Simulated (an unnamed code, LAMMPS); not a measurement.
**Charge trapping in a frame of liquid mixture of diethyl carbonate and H2O from 300 K (126 atoms)**

Aim: add and remove one electron in a frame of liquid mixture of diethyl carbonate and H2O from 300 K (126 atoms), with atoms held and relaxed, and read trapping energy and localisation.

Method: Kohn-Sham DFT, PBEsol, PAW (set soft_2), plane waves, in the unnamed code.

## Step 1: The starting structure

The cell holds 126 atoms: 30 C, 24 O and 72 H. Cell: a = 11.152 Å, b = 11.152 Å, c = 11.152 Å, α = 90.0°, β = 90.0°, γ = 90.0°. 6 diethyl carbonate, 6 H2O placed at random, at 0.978 g/cm³; overlaps pushed apart, then 10 ps at 450 K with MMFF94 bonds, angles, torsions, charges and radii (Halgren, J. Comput. Chem. 17, 490 (1996)) in harmonic and 12-6 forms; SPC/E water (Berendsen, Grigera and Straatsma, J. Phys. Chem. 91, 6269 (1987)). Snapshot after 20 ps at 300 K and fixed volume.

Limits known from the start: The network of contacts between molecules at the start is that of the classical potential that made the cell, and needn't be the one that DFT or experiment would give. Only the Γ point is sampled, in a cell whose shortest periodic width is 11 Å. The liquid is relaxed first, so the results are those of a frozen frame at zero temperature.

## Step 2: Single point at the start

The forces at the start show how far the geometry lies from a minimum of this functional.

input.yaml

```yaml
crystal:
  lattice:
    - [11.1521, 0.0, 0.0]
    - [0.0, 11.1521, 0.0]
    - [0.0, 0.0, 11.1521]
  atoms:
    - { symbol: C, position: [0.72738, 0.10861, 0.65528] }
    - { symbol: C, position: [0.75276, 0.11832, 0.79129] }
    - { symbol: O, position: [0.75057, 0.00409, 0.84822] }
    - { symbol: C, position: [0.78754, 0.00418, 0.96432] }
    - { symbol: O, position: [0.82251, 0.09313, 0.01883] }
    - { symbol: O, position: [0.76876, 0.89872, 0.01414] }
    - { symbol: C, position: [0.79352, 0.90002, 0.13717] }
    - { symbol: C, position: [0.9258, 0.87975, 0.15291] }
    - { symbol: H, position: [0.6392, 0.0685, 0.6489] }
    - { symbol: H, position: [0.79492, 0.04732, 0.62796] }
    - { symbol: H, position: [0.71584, 0.19114, 0.60671] }
    - { symbol: H, position: [0.83718, 0.1614, 0.79814] }
    - { symbol: H, position: [0.6876, 0.18271, 0.8331] }
    - { symbol: H, position: [0.73906, 0.83091, 0.17606] }
    - { symbol: H, position: [0.75635, 0.97857, 0.17618] }
    - { symbol: H, position: [0.95613, 0.88539, 0.2477] }
    - { symbol: H, position: [0.97974, 0.93442, 0.0968] }
    - { symbol: H, position: [0.9539, 0.78754, 0.1268] }
    - { symbol: C, position: [0.12573, 0.43997, 0.02676] }
    - { symbol: C, position: [0.09552, 0.40291, 0.15552] }
    - { symbol: O, position: [0.04889, 0.50502, 0.22552] }
    - { symbol: C, position: [0.92974, 0.50557, 0.22232] }
    - { symbol: O, position: [0.86757, 0.42229, 0.18664] }
    - { symbol: O, position: [0.8973, 0.59595, 0.28607] }
    - { symbol: C, position: [0.77232, 0.60968, 0.31298] }
    - { symbol: C, position: [0.73083, 0.52754, 0.41103] }
    - { symbol: H, position: [0.16401, 0.36491, 0.98128] }
    - { symbol: H, position: [0.19768, 0.50948, 0.03929] }
    - { symbol: H, position: [0.0483, 0.47508, 0.98028] }
    - { symbol: H, position: [0.03261, 0.33404, 0.1414] }
    - { symbol: H, position: [0.17282, 0.36887, 0.21014] }
    - { symbol: H, position: [0.72327, 0.59754, 0.2301] }
    [... 88 atom lines left out ...]
    - { symbol: O, position: [0.04262, 0.7256, 0.45114] }
    - { symbol: H, position: [0.01027, 0.64388, 0.43335] }
    - { symbol: H, position: [0.97531, 0.77987, 0.47491] }
    - { symbol: O, position: [0.18652, 0.8773, 0.58512] }
    - { symbol: H, position: [0.26632, 0.90888, 0.55911] }
    - { symbol: H, position: [0.16789, 0.8022, 0.53981] }
kpoints:
  mp_grid: { grid: [1, 1, 1] }
hamiltonian:
  xc: pbesol
scf:
  occupations: { method: fixed }
output:
  forces: true
```

On the command line:

```bash
dft run input.yaml --threads 4 --pin off --max-ram 8192MiB --backend cpu --events-out ev --progress --plain --runs-dir out
```

Numbers of over 12 decimals in the logs are rounded to 6 here.

What it wrote:

```text
Engine: dft, aarch64-unknown-linux-gnu
Pseudopotentials: kind: paw
Pseudopotential: C, paw, valence charge 4, recommended cutoff 420 eV (normal), C.paw
Pseudopotential: O, paw, valence charge 6, recommended cutoff 420 eV (normal), O.paw
Pseudopotential: H, paw, valence charge 1, recommended cutoff 420 eV (normal), H.paw
Functional definition: PBEsol
  exchange = pbesol_x
  correlation = pbesol_c
Crystal: 126 atoms, lattice volume = 1386.979 Å³
Basis set: ecut = 420 eV, 27201 PW (Γ), exchange–correlation on 150×150×150 points (8 copies of the dense FFT grid, shifted against one another)
Bands: 294, of which v1, the nominal top of the filled ones, is band 168 counted from 1 (167 counted from 0)
Symmetry: 1 space group operations
Space group: P1 (ITA 1), of the structure as read, at distance tolerance 1.1e-4 Å
k-points: 1
Non-local potential: C, projectors of the file, l = 0: 2, l = 1: 2, l = 2: 1
Non-local potential: O, projectors of the file, l = 0: 2, l = 1: 2, l = 2: 1
Non-local potential: H, projectors of the file, l = 0: 2, l = 1: 1
PAW form: soft (Blöchl's): semilocal exchange-correlation on the pseudo side does not see the compensation charge
PAW frozen core: C, regenerated for the run's functional, and the local potential with it (the file was generated under x = pbe(κ = 0.804, μ = 0.219515), c = pbe(β = 0.066725))
PAW frozen core: O, regenerated for the run's functional, and the local potential with it (the file was generated under x = pbe(κ = 0.804, μ = 0.219515), c = pbe(β = 0.066725))
PAW one-centre angular grid: C, 110 points (default); XC on 64 Gauss nodes
PAW one-centre angular grid: O, 110 points (default); XC on 64 Gauss nodes
PAW one-centre angular grid: H, 110 points (default); XC on 64 Gauss nodes
Initial density: superposition of atomic densities (neutral atoms: chi_scale 0, normalization atom), corrected by the library's trained network
Initial wavefunctions: pseudopotential atomic-orbital guess
Functional: x = pbesol(κ = 0.804, μ = 0.123457), c = pbesol(β = 0.046)
SCF iter   1: F=—  HF=-21987.464597 eV  |F-HF|=—  |Δ(HF+E_count)|=         —  Δρ=6.93e-3  dr2=5.24e-1  ethr=1.77e-3  ⟨swp⟩=5.0  Hψ=935  notcnv=0  defer=124
preconditioner: auto → Resta (q_TF=auto, 2.154 Å⁻¹)  ε∞=2.3  [insulator: Δε(μ)=4.390 eV  Ē_g=15.871 eV  n_scr=250 (ndim 8)  ℏωp=17.8 eV  f_vac=0.288  ε∞_Penn≈2.3]
SCF iter   2: F=—  HF=-21987.372326 eV  |F-HF|=—  |Δ(HF+E_count)|=   9.23e-2  Δρ=2.56e-3  dr2=8.35e-2  ethr=1.56e-4  ⟨swp⟩=2.0  Hψ=458  notcnv=0  defer=124
SCF iter   3: F=—  HF=-21987.375022 eV  |F-HF|=—  |Δ(HF+E_count)|=   2.70e-3  Δρ=1.17e-3  dr2=2.11e-2  ethr=2.49e-5  ⟨swp⟩=3.0  Hψ=334  notcnv=0  defer=46
automatic band count: iteration 3 solves 216 bands in place of 294: the levels show a gap, and the empty bands left out lie too high to hold charge; the band table lists the bands solved (type scf.n_extra_bands for more)
SCF iter   4: F=—  HF=-21987.381708 eV  |F-HF|=—  |Δ(HF+E_count)|=   6.69e-3  Δρ=3.66e-4  dr2=2.26e-3  ethr=6.28e-6  ⟨swp⟩=3.0  Hψ=332  notcnv=0  defer=46
SCF iter   5: F=—  HF=-21987.382562 eV  |F-HF|=—  |Δ(HF+E_count)|=   8.54e-4  Δρ=3.10e-4  dr2=1.22e-3  ethr=6.73e-7  ⟨swp⟩=3.0  Hψ=351  notcnv=0  defer=46
SCF iter   6: F=—  HF=-21987.382486 eV  |F-HF|=—  |Δ(HF+E_count)|=   7.64e-5  Δρ=6.81e-5  dr2=6.62e-5  ethr=3.64e-7  ⟨swp⟩=3.0  Hψ=342  notcnv=0  defer=46
SCF iter   7: F=—  HF=-21987.381201 eV  |F-HF|=—  |Δ(HF+E_count)|=   1.29e-3  Δρ=2.59e-5  dr2=8.21e-6  ethr=1.97e-8  ⟨swp⟩=2.0  Hψ=381  notcnv=0  defer=43
SCF iter   8: F=—  HF=-21987.381206 eV  |F-HF|=—  |Δ(HF+E_count)|=   4.86e-6  Δρ=1.30e-5  dr2=1.98e-6  ethr=2.44e-9  ⟨swp⟩=2.0  Hψ=343  notcnv=0  defer=44
SCF iter   9: F=—  HF=-21987.381206 eV  |F-HF|=—  |Δ(HF+E_count)|=   3.23e-7  Δρ=3.61e-6  dr2=1.71e-7  ethr=5.88e-10  ⟨swp⟩=2.0  Hψ=343  notcnv=0  defer=44
SCF iter  10: F=-21987.381206 eV  HF=-21987.381206 eV  |F-HF|=4.55e-9  |Δ(HF+E_count)|=   1.28e-7  Δρ=1.86e-6  dr2=4.55e-8  ethr=2.98e-11  ⟨swp⟩=5.0  Hψ=693  notcnv=0
SCF 1 converged in 10 iterations: F = -21987.381206 eV  dr2 = 4.55e-8
  greatest PAW one-centre occupation: 0.875 electrons in one spin orbital (limit 2), on the O atom at site 94 (counted from 0), in its partial waves of l = 0
SCF converged after 10 iterations
Free energy (F): -21987.381206 eV
Harris-Foulkes:  -21987.381206 eV  (|F-HF|=4.55e-9)
Internal energy: -21987.381206 eV  (E = F + TS)
E sigma→0 (E₀):  -21987.381206 eV
Fermi energy:    -1.231954 eV
--- Per-component energies (eV) ---
  E_band       = -3016.479655
  E_kinetic    = 7915.488728
  E_local      = -28632.343083  (includes V_loc(G=0)·N_el)
  E_nonlocal   = 2100.830248
  E_hartree    = 10766.972321
  E_xc         = -3787.779522
  E_vxc        = -4810.219994  (∫ρ·V_xc dr)
  E_paw        = -6567.561037  (= ΣΔE_a)
  E_vpaw       = -1124.148353  (= ΣTr[D̂ρ^β])
  E_aug_tail   = -0.035302  (compensation charges beyond the density's cutoff)
  E_ewald      = -3784.433485
  E_core_change = 1.479925  (= ΣΔE_core)
  E_smearing   = -0.000000  (= −TS)
  E_closure    = -0.000000  (closes the sum)
  Σ components = -21987.381206   (vs F -21987.381206, Δ=0.00e0)
--- Forces (eV/Å), atoms counted from 1 ---
  atom   1  C     -1.11908891    -0.95771298     2.47511198
  atom   2  C     -1.45454625     1.72914143    -1.04441099
  atom   3  O      0.34640253    -0.36268927     0.76365812
  atom   4  C     -0.87066420     1.24812408    -0.90162063
  atom   5  O      0.30542003    -0.48747895    -0.64713747
  atom   6  O     -0.56520571    -0.23639416    -1.45216346
  atom   7  C      1.00455593    -0.95337721     0.42520022
  atom   8  C      0.03385699    -1.50629457     1.39168831
  atom   9  H     -0.58951925    -0.74882087    -0.24665536
  atom  10  H      0.69279392    -0.55369085    -1.35721730
  atom  11  H      0.73759488     0.74105504    -0.06419353
  atom  12  H      1.49677772     0.32843229     0.49835420
  atom  13  H      0.16695433    -0.66075938     0.13290500
  atom  14  H     -0.30590538    -1.06340933     0.22027835
[...]
atom 125  H     -0.74568080    -0.53379616     0.10211614
  atom 126  H      0.05225451     0.74218362     0.12742787
  max |Σ_I F_I| component: 1.04e-4 eV/Å
```

The job ended after 6.8 s (4 threads of Arm Neoverse V2, shared host; peak memory 1.3 GiB; 26 s of CPU time).

The r.m.s. force at the start is 0.85 eV/Å.

## Step 3: Relaxation

The atoms are relaxed in the fixed cell, aiming at the force tolerance of the input.

input.yaml

```yaml
crystal:
  lattice:
    - [11.1521, 0.0, 0.0]
    - [0.0, 11.1521, 0.0]
    - [0.0, 0.0, 11.1521]
  atoms:
    [... the 126 atom lines of step 2 ...]
kpoints:
  mp_grid: { grid: [1, 1, 1] }
hamiltonian:
  xc: pbesol
scf:
  occupations: { method: fixed }
output:
  forces: true
relax:
  f_tol: 0.06
  max_steps: 150
```

What it wrote:

```text
[...]
Crystal: 126 atoms, lattice volume = 1386.979 Å³
Basis set: ecut = 420 eV, 27201 PW (Γ), exchange–correlation on 150×150×150 points (8 copies of the dense FFT grid, shifted against one another)
Bands: 294, of which v1, the nominal top of the filled ones, is band 168 counted from 1 (167 counted from 0)
Symmetry: 1 space group operations
[...]
k-points: 1
[...]
SCF iter   1: F=—  HF=-21987.464597 eV  |F-HF|=—  |Δ(HF+E_count)|=         —  Δρ=6.93e-3  dr2=5.24e-1  ethr=1.77e-3  ⟨swp⟩=5.0  Hψ=935  notcnv=0  defer=124
[...]
SCF iter   6: F=-21987.381179 eV  HF=-21987.381170 eV  |F-HF|=8.82e-6  |Δ(HF+E_count)|=   7.81e-5  Δρ=6.81e-5  dr2=6.66e-5  ethr=2.68e-8  ⟨swp⟩=4.0  Hψ=926  notcnv=0
SCF 1 converged in 6 iterations: F = -21987.381179 eV  dr2 = 6.66e-5
[...]
relax step   1: F+E_penalty+E_count = -21987.38117913 eV  Δ(F+E_penalty+E_count) = +0.000e0 eV  max|allowed force component| = 2.815e0 eV/Å  Δτ_max = 0.0000 Å  (6 SCF iters, dr2 threshold 9.00e-5 eV, accepted)
[... from here on, the SCF cycles and remarks between the steps are left out ...]
relax step   2: F+E_penalty+E_count = -21991.35167289 eV  Δ(F+E_penalty+E_count) = -3.970e0 eV  max|allowed force component| = 2.089e0 eV/Å  Δτ_max = 0.1948 Å  (7 SCF iters, dr2 threshold 1.00e-4 eV, accepted)
relax step   3: F+E_penalty+E_count = -21992.19758953 eV  Δ(F+E_penalty+E_count) = -8.459e-1 eV  max|allowed force component| = 1.738e0 eV/Å  Δτ_max = 0.1946 Å  (7 SCF iters, dr2 threshold 1.00e-4 eV, accepted)
relax step   4: F+E_penalty+E_count = -21992.59436919 eV  Δ(F+E_penalty+E_count) = -3.968e-1 eV  max|allowed force component| = 1.084e0 eV/Å  Δτ_max = 0.2000 Å  (7 SCF iters, dr2 threshold 1.00e-4 eV, accepted)
relax step   5: F+E_penalty+E_count = -21992.84024480 eV  Δ(F+E_penalty+E_count) = -2.459e-1 eV  max|allowed force component| = 3.794e-1 eV/Å  Δτ_max = 0.1906 Å  (6 SCF iters, dr2 threshold 1.00e-4 eV, accepted)
relax step   6: F+E_penalty+E_count = -21992.98923994 eV  Δ(F+E_penalty+E_count) = -1.490e-1 eV  max|allowed force component| = 2.041e-1 eV/Å  Δτ_max = 0.2000 Å  (7 SCF iters, dr2 threshold 1.76e-5 eV, accepted)
relax step   7: F+E_penalty+E_count = -21993.08293610 eV  Δ(F+E_penalty+E_count) = -9.370e-2 eV  max|allowed force component| = 7.008e-1 eV/Å  Δτ_max = 0.1979 Å  (8 SCF iters, dr2 threshold 5.11e-6 eV, accepted)
relax step   8: F+E_penalty+E_count = -21993.14399005 eV  Δ(F+E_penalty+E_count) = -6.105e-2 eV  max|allowed force component| = 5.614e-1 eV/Å  Δτ_max = 0.1991 Å  (6 SCF iters, dr2 threshold 1.00e-4 eV, accepted)
relax step   9: F+E_penalty+E_count = -21993.19879381 eV  Δ(F+E_penalty+E_count) = -5.480e-2 eV  max|allowed force component| = 5.060e-1 eV/Å  Δτ_max = 0.1948 Å  (6 SCF iters, dr2 threshold 1.00e-4 eV, accepted)
relax step  10: F+E_penalty+E_count = -21993.23449691 eV  Δ(F+E_penalty+E_count) = -3.570e-2 eV  max|allowed force component| = 3.076e-1 eV/Å  Δτ_max = 0.1365 Å  (6 SCF iters, dr2 threshold 1.00e-4 eV, accepted)
relax step  11: F+E_penalty+E_count = -21993.26707042 eV  Δ(F+E_penalty+E_count) = -3.257e-2 eV  max|allowed force component| = 1.893e-1 eV/Å  Δτ_max = 0.1342 Å  (7 SCF iters, dr2 threshold 3.50e-5 eV, accepted)
relax step  12: F+E_penalty+E_count = -21993.29002889 eV  Δ(F+E_penalty+E_count) = -2.296e-2 eV  max|allowed force component| = 1.539e-1 eV/Å  Δτ_max = 0.1429 Å  (7 SCF iters, dr2 threshold 1.32e-5 eV, accepted)
relax step  13: F+E_penalty+E_count = -21993.30489932 eV  Δ(F+E_penalty+E_count) = -1.487e-2 eV  max|allowed force component| = 1.324e-1 eV/Å  Δτ_max = 0.0801 Å  (7 SCF iters, dr2 threshold 8.97e-6 eV, accepted)
relax step  14: F+E_penalty+E_count = -21993.32179917 eV  Δ(F+E_penalty+E_count) = -1.690e-2 eV  max|allowed force component| = 9.828e-2 eV/Å  Δτ_max = 0.1315 Å  (7 SCF iters, dr2 threshold 1.16e-5 eV, accepted)
relax step  15: F+E_penalty+E_count = -21993.33072115 eV  Δ(F+E_penalty+E_count) = -8.922e-3 eV  max|allowed force component| = 1.020e-1 eV/Å  Δτ_max = 0.1132 Å  (8 SCF iters, dr2 threshold 5.32e-6 eV, accepted)
relax step  16: F+E_penalty+E_count = -21993.33949036 eV  Δ(F+E_penalty+E_count) = -8.769e-3 eV  max|allowed force component| = 1.013e-1 eV/Å  Δτ_max = 0.0940 Å  (7 SCF iters, dr2 threshold 5.73e-6 eV, accepted)
relax step  17: F+E_penalty+E_count = -21993.34832392 eV  Δ(F+E_penalty+E_count) = -8.834e-3 eV  max|allowed force component| = 1.254e-1 eV/Å  Δτ_max = 0.0956 Å  (7 SCF iters, dr2 threshold 1.01e-5 eV, accepted)
relax step  18: F+E_penalty+E_count = -21993.35374151 eV  Δ(F+E_penalty+E_count) = -5.418e-3 eV  max|allowed force component| = 2.280e-1 eV/Å  Δτ_max = 0.1228 Å  (7 SCF iters, dr2 threshold 1.55e-5 eV, accepted)
relax step  19: F+E_penalty+E_count = -21993.36055654 eV  Δ(F+E_penalty+E_count) = -6.815e-3 eV  max|allowed force component| = 2.236e-1 eV/Å  Δτ_max = 0.0797 Å  (6 SCF iters, dr2 threshold 5.20e-5 eV, accepted)
relax step  20: F+E_penalty+E_count = -21993.36860625 eV  Δ(F+E_penalty+E_count) = -8.050e-3 eV  max|allowed force component| = 1.358e-1 eV/Å  Δτ_max = 0.0769 Å  (6 SCF iters, dr2 threshold 4.81e-5 eV, accepted)
relax step  21: F+E_penalty+E_count = -21993.37663607 eV  Δ(F+E_penalty+E_count) = -8.030e-3 eV  max|allowed force component| = 1.011e-1 eV/Å  Δτ_max = 0.1050 Å  (7 SCF iters, dr2 threshold 6.81e-6 eV, accepted)
relax step  22: F+E_penalty+E_count = -21993.38289476 eV  Δ(F+E_penalty+E_count) = -6.259e-3 eV  max|allowed force component| = 1.393e-1 eV/Å  Δτ_max = 0.1749 Å  (8 SCF iters, dr2 threshold 3.77e-6 eV, accepted)
relax step  23: F+E_penalty+E_count = -21993.38642169 eV  Δ(F+E_penalty+E_count) = -3.527e-3 eV  max|allowed force component| = 1.283e-1 eV/Å  Δτ_max = 0.0644 Å  (6 SCF iters, dr2 threshold 1.07e-5 eV, accepted)
relax step  24: F+E_penalty+E_count = -21993.39337116 eV  Δ(F+E_penalty+E_count) = -6.949e-3 eV  max|allowed force component| = 8.982e-2 eV/Å  Δτ_max = 0.1449 Å  (7 SCF iters, dr2 threshold 1.40e-5 eV, accepted)
relax step  25: F+E_penalty+E_count = -21993.39787947 eV  Δ(F+E_penalty+E_count) = -4.508e-3 eV  max|allowed force component| = 1.330e-1 eV/Å  Δτ_max = 0.1813 Å  (8 SCF iters, dr2 threshold 3.96e-6 eV, accepted)
relax step  26: F+E_penalty+E_count = -21993.40002966 eV  Δ(F+E_penalty+E_count) = -2.150e-3 eV  max|allowed force component| = 1.285e-1 eV/Å  Δτ_max = 0.0811 Å  (7 SCF iters, dr2 threshold 8.68e-6 eV, accepted)
relax step  27: F+E_penalty+E_count = -21993.40134314 eV  Δ(F+E_penalty+E_count) = -1.313e-3 eV  max|allowed force component| = 1.588e-1 eV/Å  Δτ_max = 0.1207 Å  (7 SCF iters, dr2 threshold 1.54e-5 eV, accepted)
relax step  28: F+E_penalty+E_count = -21993.40501184 eV  Δ(F+E_penalty+E_count) = -3.669e-3 eV  max|allowed force component| = 9.938e-2 eV/Å  Δτ_max = 0.0257 Å  (5 SCF iters, dr2 threshold 2.35e-5 eV, accepted)
relax step  29: F+E_penalty+E_count = -21993.39911759 eV  Δ(F+E_penalty+E_count) = +5.894e-3 eV  max|allowed force component| = 1.083e-1 eV/Å  Δτ_max = 0.1093 Å  (7 SCF iters, dr2 threshold 3.87e-6 eV, rejected (line search))
relax step  30: F+E_penalty+E_count = -21993.40731017 eV  Δ(F+E_penalty+E_count) = -2.298e-3 eV  max|allowed force component| = 5.226e-2 eV/Å  Δτ_max = 0.0405 Å  (9 SCF iters, accepted)
SCF converged after 9 iterations
Free energy (F): -21993.407310 eV
[...]
Internal energy: -21993.407310 eV  (E = F + TS)
E sigma→0 (E₀):  -21993.407310 eV
Fermi energy:    -1.800600 eV
[...]
Σ components = -21993.407310   (vs F -21993.407310, Δ=0.00e0)
--- Forces (eV/Å), atoms counted from 1 ---
  atom   1  C     -0.00291139     0.00045702     0.00278013
  atom   2  C      0.00424401    -0.01774015     0.00810055
  atom   3  O      0.00074718     0.01008422    -0.01913941
  atom   4  C     -0.01104508     0.00406885     0.01684863
[...]
atom 126  H      0.00573352     0.00058418    -0.00083802
  max |Σ_I F_I| component: 6.76e-5 eV/Å
--- Relaxed structure (30 steps of the walk, 29 accepted, 0 SCFs on fresh bases) ---
  F+E_penalty+E_count = -21993.40731017 eV   max|allowed force component| = 5.226e-2 eV/Å
  atoms:
    - { symbol: C, position: [0.673131, 0.107625, 0.646377] }
    - { symbol: C, position: [0.712016, 0.123845, 0.774383] }
    - { symbol: O, position: [0.735936, 0.00588823, 0.823327] }
    - { symbol: C, position: [0.757476, 0.00349307, 0.940705] }
[...]
- { symbol: H, position: [0.171975, 0.750666, 0.478300] }
```

The job ended after 2.7 min (4 threads; peak memory 1.3 GiB).

The relaxation converged after 30 steps, 6.03 eV below its start, with a largest force component of 0.052 eV/Å.

(Continued in part 2 of 4.)

[Logs are printed without paths, hosts, clocks, repeated set-up lines and the standing remarks that a program may print on its own settings, such as how far it seeks lower states.]

[Hosts, paths, dates, database ids (printed as entryN), source tags and the programs' standing remarks are cut or masked in the printed files.]

[The MMFF94 radii named for the starting cell were scaled by 0.96; in molecules described by MMFF94, hydrogen bound to N, O or S took a small fixed 12-6 site in their place.]
